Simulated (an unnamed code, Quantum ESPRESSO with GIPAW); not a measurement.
**Solid-state NMR of MgF2 (Sellaite) by GIPAW**

Aim: the magnetic shielding tensor of every site in MgF2 (Sellaite) and the field gradients at its nuclei.

Solid-state NMR of this phase has given these values. 19F isotropic shift -197.3 ppm, 25Mg quadrupolar coupling 3.51 MHz and 25Mg asymmetry η_Q 0.32, in “NMR parameters in alkali, alkaline earth and rare earth fluorides from first principle calculations” (2011; arXiv:1105.1645). Shifts are on the scales named with the reference lines below. Signs of C_Q are not measured. The 25Mg shift is -4 ppm against aqueous Mg2+, in “NMR parameters in alkali, alkaline earth and rare earth fluorides from first principle calculations” (2011; arXiv:1105.1645).

Calculated with Quantum ESPRESSO with GIPAW 8.0dev (patched build); DFT, PBE, plane-wave PAW (pslibrary 1.0.0 recipes), scalar-relativistic, GIPAW; a patched development version of the program.

Report form: the programs' logs are mostly left out.

## 1. The structure

The structure is tetragonal, space group P4_2/mnm (No. 136). The conventional cell has a = 4.625 Å, b = 4.625 Å, c = 3.052 Å, α = 90.00°, β = 90.00°, γ = 90.00°. Mg has 6 F at 1.98 to 2.00 Å nearest. F has 3 Mg at 1.98 to 2.00 Å nearest. Farther neighbours and most contacts between anions are not listed.

The cell is an entry of the Crystallography Open Database.

## 2. Self-consistent run

GIPAW is a response on top of the ground state, so the wavefunctions come first. Their errors pass straight into the induced current, hence the tight threshold. No empty states are asked for: the response is solved without them. The mesh has a spacing of 0.35 Å⁻¹ at most. The PAW files were made with ld1.x from the pslibrary 1.0.0 recipes, with GIPAW reconstruction switched on (the recipe of F slightly mended, as the packaged one fails to give a sound file).

The input, run_scf.py:

```python
from ase import Atoms
from ase.calculators.espresso import Espresso, EspressoProfile

atoms = Atoms(
    ['Mg', 'Mg', 'F', 'F', 'F', 'F'],
    cell=[
        [4.62500000, 0.00000000, 0.00000000],
        [0.00000000, 4.62500000, 0.00000000],
        [0.00000000, 0.00000000, 3.05200000],
    ],
    scaled_positions=[
        [0.50000000, 0.50000000, 0.50000000],
        [0.00000000, 0.00000000, 0.00000000],
        [0.80300000, 0.19700000, 0.50000000],
        [0.69700000, 0.69700000, 0.00000000],
        [0.19700000, 0.80300000, 0.50000000],
        [0.30300000, 0.30300000, 0.00000000],
    ],
    pbc=True,
)
atoms.calc = Espresso(
    profile=EspressoProfile(command='mpirun -np 4 pw.x -nk 4', pseudo_dir='./'),
    pseudopotentials={
        'Mg': 'Mg.pbe-spnl-kjpaw_psl.1.0.0-gipaw.UPF',
        'F': 'F.pbe-n-kjpaw_psl.1.0.0-gipaw.UPF',
    },
    input_data={
        'control': {'calculation': 'scf', 'prefix': 'x', 'outdir': './tmp/'},
        'system': {'ecutwfc': 65, 'ecutrho': 390, 'nbnd': 24},
        'electrons': {'conv_thr': 1.0e-10, 'mixing_beta': 0.7, 'electron_maxstep': 100},
    },
    kpts=(4, 4, 6),
    koffset=(1, 1, 1),
)
print('energy', atoms.get_potential_energy(), 'eV')
```

ASE writes espresso.pwi from it and starts pw.x, whose log goes to espresso.pwo.

The input, espresso.pwi:

```
&CONTROL
   calculation      = 'scf'
   outdir           = './tmp/'
   prefix           = 'x'
   pseudo_dir       = './'
/
&SYSTEM
   nbnd             = 24
   ecutwfc          = 65
   ecutrho          = 390
   ntyp             = 2
   nat              = 6
   ibrav            = 0
/
&ELECTRONS
   electron_maxstep = 100
   conv_thr         = 1e-10
   mixing_beta      = 0.7
/
&IONS
/
&CELL
/
&FCP
/
&RISM
/
ATOMIC_SPECIES
Mg 24.305 Mg.pbe-spnl-kjpaw_psl.1.0.0-gipaw.UPF
F 18.998403163 F.pbe-n-kjpaw_psl.1.0.0-gipaw.UPF

K_POINTS automatic
4 4 6  1 1 1

CELL_PARAMETERS angstrom
4.62500000000000 0.00000000000000 0.00000000000000
0.00000000000000 4.62500000000000 0.00000000000000
0.00000000000000 0.00000000000000 3.05200000000000

ATOMIC_POSITIONS angstrom
Mg 2.3125000000 2.3125000000 1.5260000000  
Mg 0.0000000000 0.0000000000 0.0000000000  
F 3.7138750000 0.9111250000 1.5260000000  
F 3.2236250000 3.2236250000 0.0000000000  
F 0.9111250000 3.7138750000 1.5260000000  
F 1.4013750000 1.4013750000 0.0000000000
```

Command:

```sh
$ python run_scf.py
```

It converged in 10 cycles to an estimated accuracy of 9e-11 Ry, on 9 irreducible k-points.

## 3. Shieldings

A uniform field breaks periodicity, so gipaw.x applies it as a wave of small q and takes the limit. It solves for the first-order states, builds the induced current and gets the field at each nucleus by Biot–Savart; the PAW spheres add what the smooth waves miss near the nuclei. pawproj makes the reconstruction use the PAW data sets' own projectors.

The input, nmr.in:

```
&inputgipaw
  job = 'nmr'
  prefix = 'x'
  tmp_dir = './tmp/'
  restart_mode = 'from_scratch'
  verbosity = 'low'
  q_gipaw = 0.01
  spline_ps = .true.
  conv_threshold = 1.0d-11
  use_nmr_macroscopic_shape = .false.
  pawproj(1) = .true.
  pawproj(2) = .true.
/
```

Command:

```sh
$ mpirun -np 4 gipaw.x -in nmr.in > nmr.out
```

The f-sum rule is met to 0.0037 of 36.9 (0.01 %). Converged shieldings require that this miss be small, but a small miss does not prove them.

From the symmetric part of each tensor, with principal values σ11 ≤ σ22 ≤ σ33: σ_iso is their mean, the span is σ33 − σ11 and the skew 3(σ_iso − σ22)/span. (gipaw.x prints an anisotropy in another convention.)

```
site  atom no.  atoms in cell  σ_iso (ppm)  span (ppm)   skew
  Mg         1              2        562.2        14.0  -0.25
   F         3              4        354.9        37.3   0.12
```

The macroscopic shape term is switched off. For a spherical sample the valence susceptibility of this run would add about 9 ppm to every site, a rough estimate, since the susceptibility converges slowly and lacks part of the PAW terms. Differences within the crystal don't depend on it, but shieldings of different compounds can't be compared to better than a few ppm without it.

In this run the largest span is that of F (site symmetry m2m), with principal values 337.0, 353.5 and 374.3 ppm.

How the isotropic values are made up (ppm). The core part is that of the free atom's core; bare is the current of the smooth valence states; the last two are what the PAW spheres add to the diamagnetic and the paramagnetic current:

```
site   core   bare  reconstruction, dia  reconstruction, para
  Mg  412.8   94.4                169.9                -115.0
   F  306.4  101.3                 43.5                 -96.4
```

## 4. Field gradients

25Mg has a quadrupole moment, which couples to the field gradient and broadens the lines. The gradient is a property of the ground-state density and needs no response; it is taken from a second code that counts the whole PAW charge. C_Q = eQV_zz/h, with Q = 0.1994 barn for 25Mg.

This step: DFT, PBE, plane-wave PAW, default files (PAW set soft_2), scalar-relativistic, field gradients (unnamed code), on the same atoms.

The gradients were asked for in a first single point on this cell, whose log ends:

```text
[... set-up, SCF cycles and energies left out ...]
--- PAW observables at the nuclei: V_zz in 10²¹ V/m², potentials from the cell's mean, atoms counted from 1 ---
  atom   1  Mg V_zz =    +0.731728   η = 0.2402   by run symmetry: allowed   C_q = +3.5280 MHz
  atom   2  Mg V_zz =    +0.731728   η = 0.2402   by run symmetry: allowed   C_q = +3.5280 MHz
  atom   3  F  V_zz =    -4.904785   η = 0.3415   by run symmetry: allowed
  atom   4  F  V_zz =    -4.904785   η = 0.3415   by run symmetry: allowed
  atom   5  F  V_zz =    -4.904785   η = 0.3415   by run symmetry: allowed
  atom   6  F  V_zz =    -4.904785   η = 0.3415   by run symmetry: allowed
[the lines on potentials at the nuclei are left out]
```

The job ended after 0.82 s (4 threads of Arm Neoverse V1, shared host; peak memory 0.35 GiB).

The same from gipaw.x, job efg, which warns that it leaves out the neighbours' augmentation charge. V_zz in 10²¹ V/m²:

```
site  unnamed  gipaw.x  η_Q, first  η_Q, second
  Mg   0.732    0.411        0.24         0.96
   F  -4.905   -6.605        0.34         0.44
```

Among gradients over 0.05 the ratio is farthest from one on Mg, by 44 %; the first column is used below.

Among nuclei of half-integer spin the second-order effect is largest for 25Mg on Mg (spin 5/2, C_Q 3.53 MHz): at 9.4 T it moves the centre of gravity of the MAS line by -127 ppm from δ_iso, and by a quarter of that at twice the field, by δ_Q = −(3/40)(C_Q/ν0)²(1 + η²/3)[I(I+1) − 3/4]/[I²(2I−1)²] × 10⁶ ppm with ν0 = 24.5 MHz.

## 5. NMR parameters by site

Spectra are read against a reference compound, and shifts rise as shieldings fall. A slope other than one corrects for the functional's tendency to overstate or understate differences of shielding.

Shifts follow from reference lines fitted to measured solids with this functional and these files. 19F: δ = (115.7 − σ) / 1.171, zero at CFCl3, fitted to 6 measured values, from BaF2, CdF2, KF, LiF, NaF and ZnF2, with a scatter of 6.5 ppm r.m.s. (this compound left out) (CaF2 fall off this line, as semilocal functionals put their cations' empty d or f shells too low, and are left out), on σ without the shape term. Kinds of site that fitted badly were split off after the misses were seen, so the scatter is that of the points kept.

Covalently bonded atoms count as neighbours within 1.18 times the sum of their radii. Otherwise a cation's neighbours lie within 1.2 times its shortest bond (1.3 for large cations, each anion's radius taken off where they differ), and an anion's are the cations that count it.

```
site  atom no.  atoms in cell  surroundings     bonds (Å)  δ_iso (ppm)  C_Q (MHz)   η_Q
  Mg         1              2          MgF6  1.98 to 2.00            -       3.53  0.24
   F         3              4  bound to Mg3  1.98 to 2.00       -204.3          -     -
```

Simulated spectrum, 19F MAS at 60 kHz, 20 T (801.6 MHz), lines broadened by 2 ppm; rigid lattice, with dipolar and J couplings left out: a single narrow line at -204.3 ppm.

Simulated spectrum: 25Mg fast MAS, 11.7 T (30.5 MHz), central transition to second order, lines broadened by 3 ppm; the axis counts ppm from the isotropic position of Mg, as −Δσ; rigid lattice, with dipolar and J couplings and satellite transitions left out.

offset (ppm), intensity and a bar:
```
      2.9       0.00 
     -4.1       0.00 
    -11.0       0.01 
    -18.0       0.39 ############
    -24.5       0.50 ###############
    -31.4       0.58 #################
    -38.4       0.71 #####################
    -44.3       1.00 ##############################
    -44.8       0.98 #############################
    -51.8       0.65 ####################
    -58.8       0.56 #################
    -65.2       0.52 ################
    -72.2       0.49 ###############
    -79.2       0.48 ##############
    -86.1       0.48 ##############
    -92.6       0.48 ###############
    -99.5       0.51 ###############
   -106.5       0.57 #################
   -112.9       0.71 #####################
   -116.7       0.93 ############################
   -119.9       0.66 ####################
   -126.9       0.46 ##############
   -133.3       0.39 ############
   -140.3       0.25 #######
   -147.3       0.08 ##
   -154.2       0.08 ##
   -160.7       0.07 ##
   -167.6       0.07 ##
   -174.6       0.07 ##
   -181.0       0.07 ##
   -188.0       0.07 ##
   -195.0       0.06 ##
   -201.4       0.05 #
   -208.4       0.00 
   -215.4       0.00 
   -221.8       0.00
```

Most prominent maxima (ppm: height): -44.3: 1.00, -116.7: 0.93.

## 6. Result

Each row names what was changed: another mesh tests the sampling of the zone; another functional shows how far the paramagnetic term hangs on the exchange-correlation form; another cutoff tests the basis.

Changes of σ_iso (ppm) against the run above (PBE, cutoffs 65 and 390 Ry, mesh 4×4×6). A run is marked as doubtful where the f-sum miss passes 0.015 electrons, or that much for each three atoms in larger cells (with Tl, Pb, Hg, Bi or Sn a third of that, or a mesh spacing over 0.26 Å⁻¹), or where the susceptibility is unphysically large.

```
                           run  f-sum miss     Mg      F
                    mesh 5×5×7      0.0038   +0.0   -0.1
                           LDA      0.0036  -12.3  -15.6
cutoffs 45 and 390 Ry (marked)        0.15   -7.0   -0.3
mesh 3×3×4 (coarse on purpose)      0.0058   +0.2   +1.2
                      Wu-Cohen      0.0036   -2.7   -5.0
         cutoffs 80 and 480 Ry      0.0043   -0.6   -0.4
```

The largest move is -15.6 ppm, on F, from LDA.

## 7. A run with a fault

One more run, with a slip of the kind that is easily made.

The input, scf.in:

```
&control
  calculation = 'scf'
  prefix = 'x'
  outdir = './tmp/'
  pseudo_dir = './'
/
&system
  ibrav = 0
  nat = 6
  ntyp = 2
  ecutwfc = 35
  ecutrho = 140
  nbnd = 24
/
&electrons
  conv_thr = 1.0d-10
  mixing_beta = 0.7
  electron_maxstep = 100
/
ATOMIC_SPECIES
  Mg 24.305 Mg.pbe-spnl-kjpaw_psl.1.0.0-gipaw.UPF
  F 18.998 F.pbe-n-kjpaw_psl.1.0.0-gipaw.UPF
CELL_PARAMETERS angstrom
  4.62500000 0.00000000 0.00000000
  0.00000000 4.62500000 0.00000000
  0.00000000 0.00000000 3.05200000
ATOMIC_POSITIONS crystal
  Mg 0.50000000 0.50000000 0.50000000
  Mg 0.00000000 0.00000000 0.00000000
  F 0.80300000 0.19700000 0.50000000
  F 0.69700000 0.69700000 0.00000000
  F 0.19700000 0.80300000 0.50000000
  F 0.30300000 0.30300000 0.00000000
K_POINTS automatic
  4 4 6 1 1 1
```

Command:

```sh
$ mpirun -np 4 pw.x -nk 4 -in scf.in > scf.out
```

This SCF reached its threshold; then the response:

nmr.in is that of step 3.

Command:

```sh
$ mpirun -np 4 gipaw.x -in nmr.in > nmr.out
```

The run ends without an error, but the fault (a lowered wave cutoff with a density cutoff of only 4 times it) moves σ_iso of Mg by -35.2 ppm (both without the shape term); the f-sum rule is missed by 0.91 electrons. Its numbers are not to be used. The smooth density needs four times the wave cutoff, and augmentation charges more.

## 8. Comparison with the measured values

```
                       quantity  site  measured  calculated  difference
      19F isotropic shift (ppm)     F    -197.3      -204.3        -7.0
25Mg quadrupolar coupling (MHz)    Mg      3.51        3.53       +0.02
          25Mg asymmetry η_Q ()    Mg      0.32        0.24       -0.08
```

Without a fitted line the measured shift still tests the calculation: for an exact theory σ + δ is one number for all compounds of a nucleus, up to the shape term, which is left out of σ and differs by some ppm between compounds.

```
nucleus, site  σ_iso (ppm)  measured δ (ppm)  σ + δ (ppm)  σ + δ of other compounds, same level
     25Mg, Mg        562.2                -4        558.2                             MgO 556.4
```

## 9. Results

| Property | Result |
| --- | --- |
| 19F shift | -204.3 ppm |
| 25Mg shielding without shape term | 562.2 ppm |
| 25Mg size of C_Q | 3.53 MHz |

In words: 19F has one site (bound to Mg3), with isotropic shift -204.3 ppm. For 25Mg, σ + δ is 558.2 ppm here and 556.4 ppm in MgO: with that reference and slope one the shift would be off by -1.8 ppm. Verdict on the shifts: 19F good, missed by 7 ppm at most, 1.1 times the scatter of its line. The couplings are off by up to 0.52 %, good for this level of theory. Going to mesh 5×5×7 changes no isotropic shielding by more than 0.069 ppm, so the main run is converged in that respect. Going to cutoffs 80 and 480 Ry changes no isotropic shielding by more than 0.61 ppm, so the main run is converged in that respect. The run with mesh 3×3×4 is off by 1.2 ppm on F. The largest change with the functional is 15.6 ppm in absolute shielding; part of that drops out once each functional has its own reference line. This build of gipaw.x prints that it is not audited and that its numbers are no references by themselves. It also reports spline_ps as false although the input sets it; why was not traced.

[Logs are printed without paths, hosts, clocks, repeated set-up lines and the standing remarks that a program may print on its own settings, such as how far it seeks lower states.]

[Hosts, paths, dates, database ids (printed as entryN), source tags and the programs' standing remarks are cut or masked in the printed files.]

[Where no reference line passes its bar on scatter, no shift is given, so a measured shift of this compound may stand uncompared.]
